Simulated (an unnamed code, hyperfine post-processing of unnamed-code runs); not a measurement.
# LiFeP2O7: working out a paramagnetic 7Li shift

A spin-polarised calculation (DFT, PBEsol+U, plane-wave PAW, default files (PAW set soft_2), collinear spin, scalar-relativistic; the unnamed code) with all Fe moments parallel (S = 2.5 each) puts a spin density ρ↑ − ρ↓ of 0.007213 e/Å³, counted along the moments, at one Li nucleus (4 Fe through links of 108 to 113° (2) and 118 to 122° (2)). Take g = 2, spin-only moments and Θ = 0 K (a pure Curie law); γ/2π of 7Li is 16.5483 MHz/T.

**Task.** Find the contact field, the hyperfine constant and the contact shift at 298 K and 380 K, supposing that the crystal is a paramagnet with these local moments at both.

1. A spin density ρ_s carries a moment density μB ρ_s, and the contact field is B_c = (2μ₀/3) μB ρ_s. For 1 e/Å³ that is 7.769 T, so B_c = 0.05604 T.

2. With H = A S·I summed over the ions, A = γB_c/(2πS) = 16.5483 × 0.05604 / 2.5 = 0.371 MHz.

3. In a field B0 the paramagnet reaches only a fraction of saturation, M/M_sat = g μB (S + 1) B0 / [3 k_B (T − Θ)]. At 298 K this is 5.2595e-03 per tesla, or 6.15 % at 11.7 T.

4. The shift is that fraction of B_c over B0, so B0 drops out: δ = 0.05604 × 5.2595e-03 × 10⁶ = 295 ppm at 298 K.

5. At 380 K it scales by (298 − Θ)/(380 − Θ) = 0.784, to 231 ppm.

6. The sign says that the spin at the nucleus is parallel to the Fe moments, as where half-filled orbitals delocalise onto the site. Over this level and the 2 others of the session's ladder with the same moment and an open gap (any hybrids aside), the field runs from 0.0424 to 0.0588 T. Spin flips in this cell gave a rough Θ of -30 K, not relied on, which would scale the first shift by 0.91. The flip reverses only 3 of the 5 nearest couplings; if all are alike and farther ones are small, Θ would be near -50 K, and at 298 K every shift would be 0.86 times the value at Θ = 0. Orbital and pseudocontact parts are not included.

The run (unnamed code, SCF and fields at the nuclei, PBEsol+U, spin-polarised, LiFeP2O7, 22 atoms, k-mesh 5×4×3, cutoff 420 eV) took 2.1 min on 4 threads of Intel Xeon Platinum 8259CL at 2.50GHz (Skylake/Cascade Lake), shared host.

[Hosts, paths, dates, database ids (printed as entryN), source tags and the programs' standing remarks are cut or masked in the printed files.]
